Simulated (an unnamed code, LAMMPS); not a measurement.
## Ga2O3 with crystalline order left by the classical run (100 atoms): a reference run and its variants

Density of this cell: 6.14 g/cm³. The cell holds 100 atoms: 40 Ga and 60 O. Cell: a = 10.044 Å, b = 10.044 Å, c = 10.044 Å, α = 90.0°, β = 90.0°, γ = 90.0°. 100 atoms (40 Fe, 60 O) placed at random at 4.44 g/cm³, melted at 5000 K for 10 ps at fixed volume with the Morse and Coulomb pair potential with partial charges (Pedone, Malavasi, Menziani, Cormack and Segre, J. Phys. Chem. B 110, 11780 (2006)). Quenched from 5000 K to 300 K at 100 K/ps and fixed volume, held 10 ps at zero pressure, then minimised at fixed cell. Then Fe was replaced by Ga and the cell scaled by 1.003 (the potential has no terms for the new elements, so the cell is a start for a DFT relaxation).

Geometry: as in the input.

Reference run: Kohn-Sham DFT, PBE, PAW (set soft_2), plane waves (unnamed code), cutoff 420 eV, Γ point, gaussian smearing of 0.05 eV.

| Property | Result |
| --- | --- |
| r.m.s. force component | 0.3501 eV/Å |
| pressure | 5.291 GPa |
| gap (highest filled to lowest empty level) | 1.539 eV |
| SCF cycles | 10 |
| time | 35 s on 4 threads of Arm Neoverse V1, shared host |

Q: Estimate how much each variant changes the results, and its time and memory.
- functional HSE06
- functional r2SCAN (500 eV)
- functional LDA
- functional PBE0
- functional PBEsol

Differences are against the plane-wave reference (Kohn-Sham DFT, PBE, PAW (set soft_2), plane waves), whose r.m.s. force component is 0.350 eV/Å. Times are for 4 threads of Arm Neoverse V1, shared host. The reference's time includes grids, which some other runs skip.

| run | Δ force, r.m.s. (meV/Å) | share of r.m.s. force (%) | Δ pressure (GPa) | Δ gap (eV) | cycles | time | host memory (GiB) |
| --- | --- | --- | --- | --- | --- | --- | --- |
| reference | - | - | - | - | 10 | 35 s | 1.7 |
| functional HSE06 | 117 | 33.4 | -9.16 | 1.70 | 20 | 8 min | 4.5 |
| functional r2SCAN (500 eV) | 89.1 | 25.4 | -8.81 | 0.598 | 10 | 62 s | 3.1 |
| functional LDA | 108 | 30.7 | -13.7 | -0.0814 | 10 | 30 s | 1.6 |
| functional PBE0 | 118 | 33.6 | -9.29 | 2.44 | 20 | 8.1 min | 4.5 |
| functional PBEsol | 47.4 | 13.5 | -7.24 | -0.0651 | 11 | 35 s | 1.7 |

Among the changes of functional, dispersion, potentials or spin set against this reference, functional PBE0 moves the forces most, by 118 meV/Å r.m.s. (34 %). The gap changes by +1.70 eV with HSE06. 

[Hosts, paths, dates, database ids (printed as entryN), source tags and the programs' standing remarks are cut or masked in the printed files.]
